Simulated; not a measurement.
# Preparing ZrBrN (Pmmn) as a host crystal, part 3 of 3

Aim: the runs on the perfect crystal ZrBrN (Pmmn) that a defect calculation needs first.

Plane-wave PAW DFT, PBEsol; relaxation of the host's cell and atoms; PAW set soft_1 (the session's first sound run).

So far. Step 3 (Dielectric tensors of the host): The principal values of the electronic dielectric tensor are 3.89, 6.01 and 6.81. The principal values of the static dielectric tensor are 4.58, 16.36 and 25.68.

## 5. Defect free supercell relaxed from displaced atoms

This step: plane-wave PAW DFT, PBEsol; relaxation of the defect-free supercell from random displacements, a test of the host's stability; PAW set soft_1.

The input, pristine.rattled/input.yaml:

```yaml
crystal:
  lattice:
    - [10.7596101403, 0.0, 0.0]
    - [3.5865367134, 8.2035506932, 0.0]
    - [0.0, 0.0, 9.0177650718]
  atoms:
    - { symbol: Zr, position: [0.0833333333, 0.75, 0.0970296882] }
    - { symbol: Zr, position: [0.25, 0.25, 0.0970296882] }
    - { symbol: Zr, position: [0.0, 0.5, 0.9029703118] }
    - { symbol: Zr, position: [0.1666666667, 0.0, 0.9029703118] }
    - { symbol: Br, position: [0.0, 0.0, 0.6725609043] }
    - { symbol: Br, position: [0.1666666667, 0.5, 0.6725609043] }
    - { symbol: Br, position: [0.0833333333, 0.25, 0.3274390957] }
    - { symbol: Br, position: [0.25, 0.75, 0.3274390957] }
    - { symbol: "N", position: [0.0, 0.0, 0.0313448531] }
    - { symbol: "N", position: [0.1666666667, 0.5, 0.0313448531] }
    - { symbol: "N", position: [0.0833333333, 0.25, 0.9686551469] }
    - { symbol: "N", position: [0.25, 0.75, 0.9686551469] }
    - { symbol: Zr, position: [0.4166666667, 0.75, 0.0970296882] }
    - { symbol: Zr, position: [0.5833333333, 0.25, 0.0970296882] }
    - { symbol: Zr, position: [0.3333333333, 0.5, 0.9029703118] }
    - { symbol: Zr, position: [0.5, 0.0, 0.9029703118] }
    - { symbol: Br, position: [0.3333333333, 0.0, 0.6725609043] }
    - { symbol: Br, position: [0.5, 0.5, 0.6725609043] }
    - { symbol: Br, position: [0.4166666667, 0.25, 0.3274390957] }
    - { symbol: Br, position: [0.5833333333, 0.75, 0.3274390957] }
    - { symbol: "N", position: [0.3333333333, 0.0, 0.0313448531] }
    - { symbol: "N", position: [0.5, 0.5, 0.0313448531] }
    - { symbol: "N", position: [0.4166666667, 0.25, 0.9686551469] }
    - { symbol: "N", position: [0.5833333333, 0.75, 0.9686551469] }
    - { symbol: Zr, position: [0.75, 0.75, 0.0970296882] }
    - { symbol: Zr, position: [0.9166666667, 0.25, 0.0970296882] }
    - { symbol: Zr, position: [0.6666666667, 0.5, 0.9029703118] }
    - { symbol: Zr, position: [0.8333333333, 0.0, 0.9029703118] }
    - { symbol: Br, position: [0.6666666667, 0.0, 0.6725609043] }
    - { symbol: Br, position: [0.8333333333, 0.5, 0.6725609043] }
    - { symbol: Br, position: [0.75, 0.25, 0.3274390957] }
    - { symbol: Br, position: [0.9166666667, 0.75, 0.3274390957] }
    - { symbol: "N", position: [0.6666666667, 0.0, 0.0313448531] }
    - { symbol: "N", position: [0.8333333333, 0.5, 0.0313448531] }
    - { symbol: "N", position: [0.75, 0.25, 0.9686551469] }
    - { symbol: "N", position: [0.9166666667, 0.75, 0.9686551469] }
basis:
  ecutwfc: 420
  xc_grid: 2
hamiltonian:
  xc: pbesol
  pseudopotentials: { kind: paw, paw: { folder: soft_1 }, xc_functional: pbe }
kpoints:
  mp_grid: { grid: [1, 1, 1] }
scf:
  occupations: { method: fermi_dirac, width: 0.01 }
  max_iter: 100
  lower_state_search: "off"
output:
  forces: true
relax:
  f_tol: 0.015
  max_steps: 120
  random_displacement: { amplitude: 0.06, seed: 1148 }
checkpoint:
  write: "../pristine.rattled.run"
  compress: false
  write_wavefunctions: false
  write_every: 100000
```

Command:

```
> dft run input.yaml --threads 4 --pin off --max-ram 17899MiB --backend cpu --events-out ev --progress --plain --runs-dir out
```

Numbers of over 12 decimals in the logs are rounded to 6 here.

The program printed:

```text
[...]
Crystal: 36 atoms, lattice volume = 795.971 Å³
Basis set: ecut = 420 eV, 15537 PW (Γ), exchange–correlation on 144×120×128 points (8 copies of the dense FFT grid, shifted against one another)
Bands: 180, of which v1, the nominal top of the filled ones, is band 144 counted from 1 (143 counted from 0)
Symmetry: 1 space group operations
k-points: 1
[...]
SCF iter   1: F=—  HF=-87079.723643 eV  |F-HF|=—  |Δ(HF+E_count)|=         —  Δρ=1.51e-1  dr2=1.23e3  ethr=3.10e-3  ⟨swp⟩=8.0  Hψ=719  notcnv=0  defer=12
[...]
SCF iter  12: F=-86982.397603 eV  HF=-86982.397602 eV  |F-HF|=1.25e-6  |Δ(HF+E_count)|=   3.60e-6  Δρ=8.71e-6  dr2=1.26e-6  ethr=1.95e-9  ⟨swp⟩=4.0  Hψ=545  notcnv=0
SCF 1 converged in 12 iterations: F = -86982.397603 eV  dr2 = 1.26e-6
[...]
relax step   1: F+E_penalty+E_count = -86982.39760300 eV  Δ(F+E_penalty+E_count) = +0.000e0 eV  max|allowed force component| = 1.482e0 eV/Å  Δτ_max = 0.0000 Å  (12 SCF iters, dr2 threshold 5.63e-6 eV, accepted)
[...]
relax step   2: F+E_penalty+E_count = -86982.53141258 eV  Δ(F+E_penalty+E_count) = -1.338e-1 eV  max|allowed force component| = 1.441e0 eV/Å  Δτ_max = 0.1576 Å  (7 SCF iters, dr2 threshold 1.00e-4 eV, accepted)
relax step   3: F+E_penalty+E_count = -86983.25119820 eV  Δ(F+E_penalty+E_count) = -7.198e-1 eV  max|allowed force component| = 8.693e-2 eV/Å  Δτ_max = 0.2000 Å  (6 SCF iters, dr2 threshold 1.00e-4 eV, accepted)
relax step   4: F+E_penalty+E_count = -86983.26743314 eV  Δ(F+E_penalty+E_count) = -1.623e-2 eV  max|allowed force component| = 7.327e-2 eV/Å  Δτ_max = 0.2000 Å  (8 SCF iters, dr2 threshold 4.72e-7 eV, accepted)
relax step   5: F+E_penalty+E_count = -86983.27999479 eV  Δ(F+E_penalty+E_count) = -1.256e-2 eV  max|allowed force component| = 1.102e-2 eV/Å  Δτ_max = 0.0936 Å  (7 SCF iters, dr2 threshold 3.36e-7 eV, accepted)
relax step   6: F+E_penalty+E_count = -86983.27999485 eV  Δ(F+E_penalty+E_count) = -6.058e-8 eV  max|allowed force component| = 1.100e-2 eV/Å  Δτ_max = 0.0000 Å  (2 SCF iters, accepted)
relax step   7: F+E_penalty+E_count = -86983.28043137 eV  Δ(F+E_penalty+E_count) = -4.365e-4 eV  max|allowed force component| = 1.086e-2 eV/Å  Δτ_max = 0.0216 Å  (6 SCF iters, accepted)
relax step   8: F+E_penalty+E_count = -86983.28061346 eV  Δ(F+E_penalty+E_count) = -1.821e-4 eV  max|allowed force component| = 9.404e-3 eV/Å  Δτ_max = 0.0139 Å  (6 SCF iters, accepted)
SCF iter   1: F=—  HF=-86983.280000 eV  |F-HF|=—  |Δ(HF+E_count)|=         —  Δρ=2.15e-4  dr2=3.84e-4  ethr=1.38e-6  ⟨swp⟩=3.0  Hψ=344  notcnv=0  defer=29
[...]
SCF iter   6: F=-86983.280763 eV  HF=-86983.280763 eV  |F-HF|=2.49e-8  |Δ(HF+E_count)|=   2.41e-7  Δρ=1.44e-6  dr2=3.35e-8  ethr=3.47e-11  ⟨swp⟩=4.0  Hψ=543  notcnv=0
SCF 9 converged in 6 iterations: F = -86983.280763 eV  dr2 = 3.35e-8
relax step   9: F+E_penalty+E_count = -86983.28076326 eV  Δ(F+E_penalty+E_count) = -1.498e-4 eV  max|allowed force component| = 7.722e-3 eV/Å  Δτ_max = 0.0164 Å  (6 SCF iters, accepted)
SCF converged after 6 iterations
Free energy (F): -86983.280763 eV
[...]
Internal energy: -86983.280763 eV  (E = F + TS)
E sigma→0 (E₀):  -86983.280763 eV
Fermi energy:    6.844132 eV
[...]
--- Forces (eV/Å), atoms counted from 1 ---
  atom   1  Zr    -0.00633178     0.00083712     0.00085852
  atom   2  Zr    -0.00122225    -0.00099102     0.00176219
  atom   3  Zr    -0.00554188     0.00031644    -0.00385291
  atom   4  Zr    -0.00772231    -0.00307534     0.00035942
  atom   5  Br    -0.00021066     0.00043685     0.00040325
  atom   6  Br     0.00173757     0.00030767     0.00059194
  atom   7  Br    -0.00148428    -0.00091106    -0.00096269
  atom   8  Br     0.00130729    -0.00123340    -0.00104086
  atom   9  N      0.00251781    -0.00081031    -0.00074187
  atom  10  N      0.00346790     0.00186657    -0.00015135
  atom  11  N      0.00126747     0.00255035     0.00129016
  atom  12  N      0.00442019     0.00063609    -0.00290910
  atom  13  Zr    -0.00390815    -0.00148657     0.00299868
  atom  14  Zr     0.00153635     0.00331026    -0.00106052
  atom  15  Zr    -0.00289302     0.00017485    -0.00100097
  atom  16  Zr     0.00191727     0.00110644     0.00001812
  atom  17  Br     0.00117626     0.00197178     0.00052872
  atom  18  Br     0.00077112    -0.00074182    -0.00049742
  atom  19  Br     0.00005599    -0.00010107    -0.00108726
  atom  20  Br     0.00085767    -0.00131044    -0.00080489
  atom  21  N      0.00371273     0.00083980     0.00076852
  atom  22  N      0.00106413    -0.00056747     0.00020815
  atom  23  N      0.00107394    -0.00127286    -0.00442411
  atom  24  N     -0.00016823    -0.00618152    -0.00128026
  atom  25  Zr    -0.00260552     0.00381647     0.00046606
  atom  26  Zr    -0.00004276     0.00074131     0.00250779
  atom  27  Zr    -0.00038421     0.00343211    -0.00215655
  atom  28  Zr     0.00031249     0.00201362     0.00110590
  atom  29  Br     0.00044148    -0.00067859     0.00062609
  atom  30  Br     0.00020746     0.00097458     0.00153338
  atom  31  Br    -0.00007616     0.00214535     0.00022296
  atom  32  Br     0.00130601    -0.00241203    -0.00013199
  atom  33  N     -0.00034310    -0.00104652    -0.00161638
  atom  34  N      0.00237496    -0.00172080     0.00225460
  atom  35  N      0.00030154    -0.00298544     0.00284361
  atom  36  N      0.00110539     0.00004908     0.00237966
  max |Σ_I F_I| component: 8.61e-6 eV/Å
--- Relaxed structure (9 steps of the walk, 9 accepted, 0 SCFs on fresh bases) ---
  F+E_penalty+E_count = -86983.28076326 eV   max|allowed force component| = 7.722e-3 eV/Å
  atoms:
    - { symbol: Zr, position: [0.083205, 0.750649, 0.097739] }
    - { symbol: Zr, position: [0.249838, 0.250622, 0.097813] }
    - { symbol: Zr, position: [-6.97991013485777e-5, 0.500557, 0.901182] }
    - { symbol: Zr, position: [0.166604, 0.000583, 0.901179] }
    - { symbol: Br, position: [8.766894783657975e-5, -0.000108, 0.670092] }
    - { symbol: Br, position: [0.166860, 0.499507, 0.670195] }
    - { symbol: Br, position: [0.082642, 0.252140, 0.328785] }
    - { symbol: Br, position: [0.249416, 0.751636, 0.328847] }
    - { symbol: N, position: [-0.000214, 0.000600, 0.027894] }
    - { symbol: N, position: [0.166445, 0.500583, 0.028040] }
    - { symbol: N, position: [0.083188, 0.250503, 0.970913] }
    - { symbol: N, position: [0.249819, 0.750544, 0.971083] }
    - { symbol: Zr, position: [0.416572, 0.750600, 0.097817] }
    - { symbol: Zr, position: [0.583248, 0.250469, 0.097804] }
    - { symbol: Zr, position: [0.333243, 0.500577, 0.901310] }
    - { symbol: Zr, position: [0.499851, 0.000568, 0.901232] }
    - { symbol: Br, position: [0.333466, -0.000352, 0.670161] }
    - { symbol: Br, position: [0.499460, 0.501474, 0.670234] }
    - { symbol: Br, position: [0.416524, 0.250569, 0.328880] }
    - { symbol: Br, position: [0.583453, 0.749729, 0.328822] }
    - { symbol: N, position: [0.333120, 0.000595, 0.028037] }
    - { symbol: N, position: [0.499845, 0.500572, 0.028094] }
    - { symbol: N, position: [0.416481, 0.250586, 0.971128] }
    - { symbol: N, position: [0.583119, 0.750681, 0.971015] }
    - { symbol: Zr, position: [0.749934, 0.750526, 0.097705] }
    - { symbol: Zr, position: [0.916535, 0.250538, 0.097657] }
    - { symbol: Zr, position: [0.666526, 0.500542, 0.901213] }
    - { symbol: Zr, position: [0.833204, 0.000547, 0.901096] }
    - { symbol: Br, position: [0.665985, 0.001893, 0.670116] }
    - { symbol: Br, position: [0.833131, 0.500563, 0.670119] }
    - { symbol: Br, position: [0.750387, 0.249095, 0.328754] }
    - { symbol: Br, position: [0.916209, 0.751291, 0.328750] }
    - { symbol: N, position: [0.666528, 0.000568, 0.027948] }
    - { symbol: N, position: [0.833149, 0.500591, 0.027913] }
    - { symbol: N, position: [0.749794, 0.250630, 0.970868] }
    - { symbol: N, position: [0.916501, 0.750571, 0.970825] }
```

Run time: 20 s. Hardware: 4 threads of Arm Neoverse V2, shared host; peak memory 0.79 GiB; 73 s of CPU time.

Step by step:

```csv
step,energy less that of the first step (eV),largest force component (eV/Å)
1,0.0000,1.4821
2,-0.1338,1.4408
3,-0.8536,0.0869
4,-0.8698,0.0733
5,-0.8824,0.0110
6,-0.8824,0.0110
7,-0.8828,0.0109
8,-0.8830,0.0094
9,-0.8832,0.0077
```

The atoms that moved most (Å, from the sites as typed, ahead of the random displacement, the mean shift of all atoms taken out):

```csv
atom,dx,dy,dz,length
N23,0.000,0.000,0.027,0.027
N12,0.000,0.000,0.027,0.027
N9,-0.001,0.000,-0.026,0.026
N34,0.000,0.000,-0.026,0.026
N24,0.000,0.001,0.026,0.026
N33,0.000,0.000,-0.026,0.026
N21,-0.001,0.000,-0.025,0.025
N10,-0.001,0.000,-0.025,0.025
```

Final coordinates:

```xyz
36
Lattice="10.7596 0.0000 0.0000 3.5865 8.2036 0.0000 0.0000 0.0000 9.0178" Properties=species:S:1:pos:R:3 pbc="T T T"
Zr    3.5875    6.1580    0.8814
Zr    3.5870    2.0560    0.8821
Zr    1.7945    4.1063    8.1266
Zr    1.7947    0.0048    8.1266
Br    0.0006   -0.0009    6.0427
Br    3.5868    4.0977    6.0437
Br    1.7935    2.0684    2.9649
Br    5.3794    6.1661    2.9655
N    -0.0002    0.0049    0.2515
N     3.5862    4.1066    0.2529
N     1.7935    2.0550    8.7555
N     5.3798    6.1571    8.7570
Zr    7.1742    6.1576    0.8821
Zr    7.1738    2.0547    0.8820
Zr    5.3809    4.1065    8.1278
Zr    5.3802    0.0047    8.1271
Br    3.5867   -0.0029    6.0434
Br    7.1725    4.1139    6.0440
Br    5.3803    2.0556    2.9658
Br    8.9667    6.1504    2.9652
N     3.5864    0.0049    0.2528
N     7.1735    4.1065    0.2533
N     5.3799    2.0557    8.7574
N     8.9665    6.1582    8.7564
Zr   10.7608    6.1570    0.8811
Zr   10.7601    2.0553    0.8806
Zr    8.9668    4.1062    8.1269
Zr    8.9669    0.0045    8.1259
Br    7.1725    0.0155    6.0430
Br   10.7595    4.1064    6.0430
Br    8.9673    2.0435    2.9646
Br   12.5526    6.1633    2.9646
N     7.1736    0.0047    0.2520
N    10.7598    4.1066    0.2517
N     8.9664    2.0561    8.7551
N    12.5531    6.1573    8.7547
```

The relaxation ends 25 meV an atom lower than the displaced start, with a largest force component of 0.0077 eV/Å.

## 6. Host on a dense mesh

This step: plane-wave PAW DFT, PBEsol; single point of the defect-free host, a test of the k-point sampling; PAW set soft_1.

System of this step: ZrBrN (Pmmn). It takes space group Pmmn (No. 59, orthorhombic). The conventional cell has a = 3.587 Å, b = 4.102 Å, c = 9.018 Å, α = 90.00°, β = 90.00°, γ = 90.00°. Zr has 4 N at 2.13 Å and 2 Br at 2.74 Å nearest. Nearest to Br lie 2 Zr at 2.74 Å. Nearest to N lie 4 Zr at 2.13 Å. Farther neighbours and most contacts between anions are not listed.

The input, dense/input.yaml:

```yaml
crystal:
  lattice:
    - [3.5865367134, 0.0, 0.0]
    - [0.0, 4.1017753466, 0.0]
    - [0.0, 0.0, 9.0177650718]
  atoms:
    - { symbol: Zr, position: [0.0, 0.5, 0.0970296882] }
    - { symbol: Zr, position: [0.5, 0.0, 0.9029703118] }
    - { symbol: Br, position: [0.0, 0.0, 0.6725609043] }
    - { symbol: Br, position: [0.5, 0.5, 0.3274390957] }
    - { symbol: "N", position: [0.0, 0.0, 0.0313448531] }
    - { symbol: "N", position: [0.5, 0.5, 0.9686551469] }
basis:
  ecutwfc: 420
  xc_grid: 2
hamiltonian:
  xc: pbesol
  pseudopotentials: { kind: paw, paw: { folder: soft_1 }, xc_functional: pbe }
kpoints:
  mp_grid: { grid: [8, 7, 3] }
scf:
  occupations: { method: fermi_dirac, width: 0.01 }
  max_iter: 100
  lower_state_search: "off"
checkpoint:
  write: "../dense.run"
  compress: false
  write_wavefunctions: false
  write_every: 100000
```

The program printed:

```text
[...]
Crystal: 6 atoms, lattice volume = 132.662 Å³
Basis set: ecut = 420 eV, 2585 PW (Γ), exchange–correlation on 48×60×128 points (8 copies of the dense FFT grid, shifted against one another)
Bands: 30, of which v1, the nominal top of the filled ones, is band 24 counted from 1 (23 counted from 0)
Symmetry: 8 space group operations
[...]
k-points: 40 of 168
[...]
SCF iter   1: F=—  HF=-14513.874025 eV  |F-HF|=—  |Δ(HF+E_count)|=         —  Δρ=1.50e-1  dr2=2.01e2  ethr=3.10e-3  ⟨swp⟩=8.0  Hψ=5736  notcnv=0
[...]
SCF iter  11: F=-14497.452790 eV  HF=-14497.452790 eV  |F-HF|=5.61e-9  |Δ(HF+E_count)|=   1.16e-7  Δρ=1.57e-6  dr2=5.47e-9  ethr=2.08e-10  ⟨swp⟩=2.0  Hψ=2186  notcnv=0
SCF 1 converged in 11 iterations: F = -14497.452790 eV  dr2 = 5.47e-9
[...]
SCF converged after 11 iterations
Free energy (F): -14497.452790 eV
[...]
Internal energy: -14497.452790 eV  (E = F + TS)
E sigma→0 (E₀):  -14497.452790 eV
Fermi energy:    6.802473 eV
[...]
```

The job ended after 2.6 s (4 threads; peak memory 0.48 GiB; 9.5 s of CPU time).

## 7. Defect free supercell at the zone centre

The supercell is run at the zone centre, to see how far that sampling misses the dense mesh.

System of this step: ZrBrN (Pmmn). The structure is orthorhombic, space group Pmmn (No. 59). Conventional cell: a = 3.587 Å, b = 4.102 Å, c = 9.018 Å, α = 90.00°, β = 90.00°, γ = 90.00°. Nearest to Zr lie 4 N at 2.13 Å and 2 Br at 2.74 Å. Br has 2 Zr at 2.74 Å nearest. Nearest to N lie 4 Zr at 2.13 Å. Farther neighbours and most contacts between anions are not listed.

pristine.sampling_gamma/input.yaml, as its differences from pristine.rattled/input.yaml of step 5:

```diff
@@ -54,10 +54,4 @@
   lower_state_search: "off"
-output:
-  forces: true
-relax:
-  f_tol: 0.015
-  max_steps: 120
-  random_displacement: { amplitude: 0.06, seed: 1148 }
 checkpoint:
-  write: "../pristine.rattled.run"
+  write: "../pristine.sampling_gamma.run"
   compress: false
```

The program printed:

```text
[...]
Crystal: 36 atoms, lattice volume = 795.971 Å³
Basis set: ecut = 420 eV, 15537 PW (Γ), exchange–correlation on 144×120×128 points (8 copies of the dense FFT grid, shifted against one another)
Bands: 180, of which v1, the nominal top of the filled ones, is band 144 counted from 1 (143 counted from 0)
Symmetry: 24 space group operations
[...]
k-points: 1
[...]
SCF iter   1: F=—  HF=-87080.920470 eV  |F-HF|=—  |Δ(HF+E_count)|=         —  Δρ=1.51e-1  dr2=1.23e3  ethr=3.10e-3  ⟨swp⟩=8.0  Hψ=724  notcnv=0  defer=10
[...]
SCF iter  12: F=-86983.238276 eV  HF=-86983.238276 eV  |F-HF|=1.95e-9  |Δ(HF+E_count)|=   1.06e-7  Δρ=6.72e-7  dr2=8.00e-9  ethr=2.80e-11  ⟨swp⟩=1.0  Hψ=417  notcnv=0
SCF 1 converged in 12 iterations: F = -86983.238276 eV  dr2 = 8.00e-9
[...]
SCF converged after 12 iterations
Free energy (F): -86983.238276 eV
[...]
Internal energy: -86983.238276 eV  (E = F + TS)
E sigma→0 (E₀):  -86983.238276 eV
Fermi energy:    6.810771 eV
[...]
```

Wall time 3.2 s (4 threads); peak memory 0.78 GiB.

## 8. Defect free supercell at the quarter point

The supercell is run at one point off the zone centre, to see how far that sampling misses the dense mesh.

pristine.sampling_quarter/input.yaml, as its differences from pristine.sampling_gamma/input.yaml of step 7:

```diff
@@ -49,3 +49,3 @@
 kpoints:
-  mp_grid: { grid: [1, 1, 1] }
+  mp_grid: { grid: [1, 1, 1], shift: [0.25, 0.25, 0.25] }
 scf:
@@ -55,3 +55,3 @@
 checkpoint:
-  write: "../pristine.sampling_gamma.run"
+  write: "../pristine.sampling_quarter.run"
   compress: false
```

The program printed:

```text
[...]
Crystal: 36 atoms, lattice volume = 795.971 Å³
Basis set: ecut = 420 eV, 15537 PW (Γ), exchange–correlation on 144×120×128 points (8 copies of the dense FFT grid, shifted against one another)
Bands: 180, of which v1, the nominal top of the filled ones, is band 144 counted from 1 (143 counted from 0)
Symmetry: 12 space group operations
k-points: 1
[...]
SCF iter   1: F=—  HF=-87083.687347 eV  |F-HF|=—  |Δ(HF+E_count)|=         —  Δρ=1.49e-1  dr2=1.20e3  ethr=3.10e-3  ⟨swp⟩=8.0  Hψ=780  notcnv=0  defer=10
[...]
SCF iter  12: F=-86984.636246 eV  HF=-86984.636246 eV  |F-HF|=8.29e-10  |Δ(HF+E_count)|=   7.84e-8  Δρ=8.74e-7  dr2=9.84e-9  ethr=3.47e-11  ⟨swp⟩=3.0  Hψ=350  notcnv=0
SCF 1 converged in 12 iterations: F = -86984.636246 eV  dr2 = 9.84e-9
[...]
SCF converged after 12 iterations
Free energy (F): -86984.636246 eV
[...]
Internal energy: -86984.636246 eV  (E = F + TS)
E sigma→0 (E₀):  -86984.636246 eV
Fermi energy:    6.876226 eV
[...]
```

Wall time 3.1 s (4 threads); peak memory 1.1 GiB.

## 9. Outcome

```
primitive cell vectors, lengths                                      : 3.587, 4.102, 9.018 Å
electronic dielectric constant                                       : principal values (3.89, 6.01, 6.81)
static dielectric constant                                           : principal values (4.58, 16.36, 25.68)
gap on the k-mesh of the response run (PBEsol)                       : 1.74 eV
supercell relaxed in its symmetry less the displaced and relaxed one : 0.000 eV
energy an atom at the zone centre alone less that on the dense mesh  : 0.041 eV
energy an atom at one point at (¼, ¼, ¼) less that on the dense mesh : 0.002 eV
```

**Reading.** Step 4: From the first step to the last the energy fell by 0.042 eV, and the largest move was 0.024 Å (N11 and 11 other atoms alike). Step 5: The energy fell by 0.883 eV from the randomly displaced start; against the sites as typed, N23 ends farthest off, by 0.03 Å, once the mean shift is taken out. The displaced cell ends within 0.01 eV of the symmetric one relaxed in its symmetry, so no lower structure shows in this supercell. The k-mesh can miss the band edges, so this gap is an upper bound at this level. All at zero temperature.

[Logs are printed without paths, hosts, clocks, repeated set-up lines and the standing remarks that a program may print on its own settings, such as how far it seeks lower states.]

[Hosts, paths, dates, database ids (printed as entryN), source tags and the programs' standing remarks are cut or masked in the printed files.]

[Runs of the host that timed out are not shown.]

[For some hosts the program warned that the k-mesh of the response run may be too coarse for force constants and the static dielectric constant; such warnings are not always shown.]

[The program warned that the k-mesh of a response run behind this text may be too coarse: force constants, and the static dielectric constant and all else formed from them, are not shown converged.]
